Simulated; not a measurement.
# H_O in MgO (Fm-3m), charge 0, part 2 of 2

Wanted: the geometry of H_O at charge 0 in MgO (Fm-3m), and the states that it brings. We take a cell of 54 host atoms with 1 O taken out and 1 H put in.

Plane-wave PAW DFT, r2SCAN; relaxation and single points of a defect supercell.

So far: The starting structure; Geometry, r2SCAN.

## 3. Single point on the relaxed structure

Level of this step: plane-wave PAW DFT, r2SCAN; single point of a neutral defect supercell on the structure relaxed with r2SCAN.

The relaxed structure is kept and the sampling changed to a 2×2×2 shifted mesh. This run also reports how far each state near the gap is spread, and the spin density at the nuclei.

The sampling is now a 2×2×2 shifted mesh.

q0_M1.point/input.yaml reads:

```yaml
crystal:
  checkpoint: "../q0_M1.relax.run"
  host: checkpoint
basis:
  ecutwfc: 500
  xc_grid: 2
hamiltonian:
  xc: r2scan
kpoints:
  mp_grid: { grid: [2, 2, 2], shift: [0.5, 0.5, 0.5] }
magnetization:
  spin_polarized: true
  initial_magnetization: 1
  spin_locking: { lock_magnetization: hard }
scf:
  occupations: { method: fermi_dirac, width: 0.01 }
  max_iter: 60
output:
  forces: true
  eigenvalues: true
  charged_corrections:
    epsilon: 3.23
    static_epsilon: 10.09
    defect_position: [0.5, 0.5, 0.5]
  eigenstates: { localisation: true }
  populations: true
  efg: {}
checkpoint:
  read: "../q0_M1.relax.run"
  write: "../q0_M1.point.run"
  compress: false
  write_wavefunctions: false
  write_every: 100000
```

Launch:

```
$ dft run input.yaml --threads 4 --pin off --max-ram 7536MiB --backend cpu --events-out ev --progress --plain --runs-dir out
```

Numbers of over 12 decimals in the logs are rounded to 6 here.

The program printed:

```text
[...]
crystal.checkpoint: the structure is that of <dir>, a `relax` run, at its step 9: its result, under r2scan at a charge of 0 e; 54 atoms read, 0 with a starting moment; crystal.structure_sha256 for this input is
[...]
Crystal: 54 atoms, lattice volume = 501.666 Å³
Basis set: ecut = 500 eV, 12675 PW (Γ), exchange–correlation on 144×144×144 points (8 copies of the dense FFT grid, shifted against one another)
Bands: 268, of which v1, the nominal top of the filled ones, is band 214 counted from 1 (213 counted from 0)
Symmetry: 1 space group operations
[...]
k-points: 4 of 8 (time reversal used)
[...]
Stability of the state it starts from, as read at its close in the collinear treatment: not read, because the mixer in use, unlike msr1, does not test its closes by its own steps (another_mixer); its run was given moments
Starting moments: Σ|m| = 1 μB on 54 of 54 sites; this step starts from the density that it was given
[...]
SCF iter  10: F=-66896.486486 eV  HF=-66896.486486 eV  |F-HF|=6.26e-10  |Δ(HF+E_count)|=   1.34e-8  Δρ=8.56e-7 (↑8.31e-7 ↓8.56e-7)  dr2=8.97e-9  dr2_τ=1.65e-10  dr2_m=2.07e-10  M=1.000 μB ∫|m|=1.073 μB  ethr=1.64e-11  ⟨swp⟩=3.5  Hψ=5077  notcnv=0
SCF 1 converged in 10 iterations: F = -66896.486486 eV  dr2 = 8.97e-9
[...]
this state was not tested for a lower state beside it, because the mixer in use, unlike msr1, does not test its closes by its own steps (another_mixer; see scf.mixing.algorithm and scf.lower_state_search)
SCF converged after 10 iterations
Magnetization: 1.0000 μB (214.0000 up, 213.0000 down)
Absolute magnetization: 1.0726 μB (∫|ρ↑−ρ↓|, with the PAW one-centre terms)
[...]
Per-site moments (μB) at R_I (Å): [(0.000171194, 0.863882), (0.000740859, 0.865779), (0.00017636, 0.862587), [... 51 left out ...]
Free energy (F): -66896.486486 eV
[...]
Internal energy: -66896.486486 eV  (E = F + TS)
E sigma→0 (E₀):  -66896.486486 eV
Fermi energy:    13.382119 (↑ 13.562391, ↓ 10.709793) eV
[...]
--- Forces (eV/Å), atoms counted from 1 ---
  atom   1  Mg    -0.00110694    -0.00047170     0.00012999
  atom   2  O     -0.00068480     0.00094279     0.00008977
  [... 25 atoms left out ...]
  atom  28  H      0.05954473     0.05732797     0.06092126
  atom  29  Mg    -0.03266051    -0.03059092     0.11802241
  [... 2 atoms left out ...]
  atom  32  O      0.00161583    -0.00449928     0.01535044
  atom  33  Mg    -0.03093076     0.11787882    -0.03297563
  [... 1 atom left out ...]
  atom  35  Mg    -0.07733603     0.00368461     0.00749512
  [... 4 atoms left out ...]
  atom  40  O     -0.00711237     0.01437085     0.00668643
  [... 3 atoms left out ...]
  atom  44  O     -0.00531268     0.00342288     0.01576811
  atom  45  Mg     0.11686871    -0.02836829    -0.03238333
  [... 1 atom left out ...]
  atom  47  Mg     0.00225540    -0.07667229     0.00551198
  [... 3 atoms left out ...]
  atom  51  Mg     0.00707570     0.00655798    -0.07688764
  [... 3 atoms left out ...]
  max |Σ_I F_I| component: 2.73e-2 eV/Å
--- PAW observables at the nuclei: V_zz in 10²¹ V/m², potentials from the cell's mean, atoms counted from 1 ---
  [... 54 lines on atoms farther from the defect left out ...]
  atom  28  H  V_zz =    -0.592475   η = 0.0052   by run symmetry: allowed
            electrostatic potential = -46.263335 V   contact ρ = 3.125056 e/Å³   contact ρ_s (e/Å³): all electrons +0.252064, valence +0.253947
  atom  29  Mg V_zz =    +0.704760   η = 0.9552   by run symmetry: allowed
[...]
atom  32  O  V_zz =    +0.792339   η = 0.5478   by run symmetry: allowed
[...]
atom  33  Mg V_zz =    +0.701021   η = 0.9673   by run symmetry: allowed
[...]
atom  35  Mg V_zz =    -0.619282   η = 0.7599   by run symmetry: allowed
[...]
atom  40  O  V_zz =    +0.793554   η = 0.5511   by run symmetry: allowed
[...]
atom  44  O  V_zz =    +0.795038   η = 0.5463   by run symmetry: allowed
[...]
atom  45  Mg V_zz =    +0.702320   η = 0.9656   by run symmetry: allowed
[...]
atom  47  Mg V_zz =    -0.621404   η = 0.7571   by run symmetry: allowed
[...]
atom  51  Mg V_zz =    -0.617471   η = 0.7741   by run symmetry: allowed
[...]
--- Band table (eV; the first three rows and the last of 8) ---
[...]
[... further k-points left out ...]
--- Löwdin populations: 54 sites ---
  site symbol       q [e]    m [muB]
     0     Mg      8.4355     0.0002
     1      O      7.4197     0.0006
  [... 25 atoms left out ...]
    27      H      1.6723     0.0392
    28     Mg      8.5769     0.1432
  [... 2 atoms left out ...]
    31      O      7.4176     0.0059
    32     Mg      8.5775     0.1439
  [... 1 atom left out ...]
    34     Mg      8.4485     0.0026
  [... 4 atoms left out ...]
    39      O      7.4176     0.0059
  [... 3 atoms left out ...]
    43      O      7.4176     0.0059
    44     Mg      8.5774     0.1438
  [... 1 atom left out ...]
    46     Mg      8.4485     0.0026
  [... 3 atoms left out ...]
    50     Mg      8.4484     0.0025
  [... 3 atoms left out ...]
  spilling = 0.009467 (of n_electrons = 427.000000)
```

Run time: 2.7 min. Hardware: 4 threads of Arm Neoverse V1, shared host; peak memory 3.9 GiB.

Under r2SCAN at a 2×2×2 shifted mesh the largest force component on this structure is 0.12 eV/Å, so it isn't at rest in these settings.

From eigenstates.tsv, first k-point; energies on the run's zero. The participation number counts the atoms that a state is spread over, of 54; bands count from 0.

```
spin  band  energy (eV)  occupation  participation  largest share on  share
down   207        7.118        1.00           22.0               O36   0.06
down   208        7.283        1.00           25.0               O22   0.06
down   209        7.283        1.00           25.0               O26   0.06
down   210        7.470        1.00           11.5               H28   0.23
down   211        7.558        1.00           26.0               O52   0.06
down   212        7.558        1.00           26.1               O26   0.05
down   213       13.828        0.00           47.8               H28   0.05
down   214       14.921        0.00           19.1               H28   0.15
down   215       15.392        0.00           12.8               H28   0.20
down   216       15.393        0.00           12.8               H28   0.20
down   217       16.063        0.00           48.1               H28   0.03
  up   208        7.264        1.00           25.7               O54   0.06
  up   209        7.264        1.00           25.7               O54   0.06
  up   210        7.358        1.00           18.9               H28   0.14
  up   211        7.541        1.00           26.8               O52   0.05
  up   212        7.541        1.00           26.8               O48   0.05
  up   213       12.778        1.00            9.9               H28   0.21
  up   214       14.189        0.00           52.2               H28   0.03
  up   215       15.160        0.00           12.3               H28   0.20
  up   216       15.162        0.00           12.3               H28   0.20
  up   217       15.918        0.00           50.8               O54   0.03
  up   218       16.407        0.00           51.0               O10   0.03
```

Under r2SCAN at the first k-point of a 2×2×2 shifted mesh, the highest filled state is spin up, spread over 10 of 54 atoms, and the lowest empty one, 1.05 eV above it, is spin down, spread over 48 of 54 atoms.

Löwdin populations of the atoms near the centre, and their excess over far atoms of the same element, which can also hold differences between inequivalent host sites (the log counts sites from 0):

```
atom  distance from the centre (Å)  electrons  excess
 H28                          0.58      1.672       -
Mg45                          2.15      8.577   0.139
Mg51                          2.15      8.448   0.010
Mg47                          2.16      8.449   0.010
Mg33                          2.16      8.578   0.139
Mg29                          2.16      8.577   0.138
Mg35                          2.17      8.448   0.010
 O44                          2.94      7.418  -0.005
```

The largest moments in the atoms' spheres: H28 0.08, O26 0.04, O10 0.04, O22 0.04, Mg33 0.03, Mg45 0.03 μB.

Isotropic hyperfine couplings from the contact spin densities (Fermi contact term with core polarisation, no dipolar part), the largest:

```
atom  isotope  distance from the centre (Å)  contact spin density (e/Å³)  A (MHz)
 H28       1H                          0.58                        0.252    167.0
 O26      17O                          3.04                         1.02    -91.5
 O10      17O                          3.05                         1.02    -91.2
 O22      17O                          3.04                         1.01    -91.1
Mg33     25Mg                          2.16                         1.46    -59.2
Mg45     25Mg                          2.15                         1.46    -59.2
Mg29     25Mg                          2.16                         1.45    -58.9
 O30      17O                          3.00                        0.265    -23.8
 O46      17O                          2.99                        0.263    -23.6
 O34      17O                          3.00                        0.262    -23.6
```

From the caveats of place-levels on the r2SCAN run of this state at a 2×2×2 shifted mesh, each cut to its opening words:

- charge 0 (1 μB): its alignment with the host at atomic sites is doubtful: the cell is too small to show whether the defect's potential has decayed: take a larger one
- charge 0 (1 μB): flagged: stability check not made

## 4. Summary of results

* charge: 0
* total moment: 1.00 μB, locked in the input
* energy gained in the first finished relaxation of this state as set up: 1.34 eV, from the randomly displaced start
* largest displacement from the ideal sites: 0.58 Å
* neighbours of H28: Mg 1.87, Mg 1.88, Mg 1.88, O 2.54, Mg 2.55, O 2.55, Mg 2.55, O 2.55, Mg 2.55 Å
* move of H28 off its site: 0.58 Å
* highest filled state at the first k-point: spin up, spread over 10 of 54 atoms
* lowest empty state at the first k-point: 1.05 eV above it, spin down, spread over 48 of 54 atoms
* largest contact hyperfine coupling: 167 MHz (1H, H28)

At charge 0 the cell relaxes by 1.34 eV from its start (a figure that depends in part on that start) in its first finished relaxation; after the last one (r2SCAN) atoms stand up to 0.58 Å from the ideal sites; at the first k-point the highest filled state is spread over 10 of 54 atoms and the lowest empty one lies 1.05 eV above it. place-levels (r2SCAN) holds charge 0 at 1 μB, and puts (+1/0) at 5.87 eV and (0/−1) at 5.96 eV above the valence top, with a gap of 5.68 eV. The energy fell by 1.343 eV from the randomly displaced start; against the sites as typed, H28 ends farthest off, by 0.58 Å, once the mean shift is taken out. Keep in mind: the images are only 8.9 Å apart; r2SCAN makes the gap too small and tends to spread out bound carriers; force components of up to 0.12 eV/Å remain in a run at the final settings.

[Logs are printed without paths, hosts, clocks, repeated set-up lines and the standing remarks that a program may print on its own settings, such as how far it seeks lower states.]

[Hosts, paths, dates, database ids (printed as entryN), source tags and the programs' standing remarks are cut or masked in the printed files.]

[A defect's name tells the site on which it was built; relaxed atoms can leave that site.]

[For some hosts the program warned that the k-mesh of the response run may be too coarse for force constants and the static dielectric constant; such warnings are not shown here.]
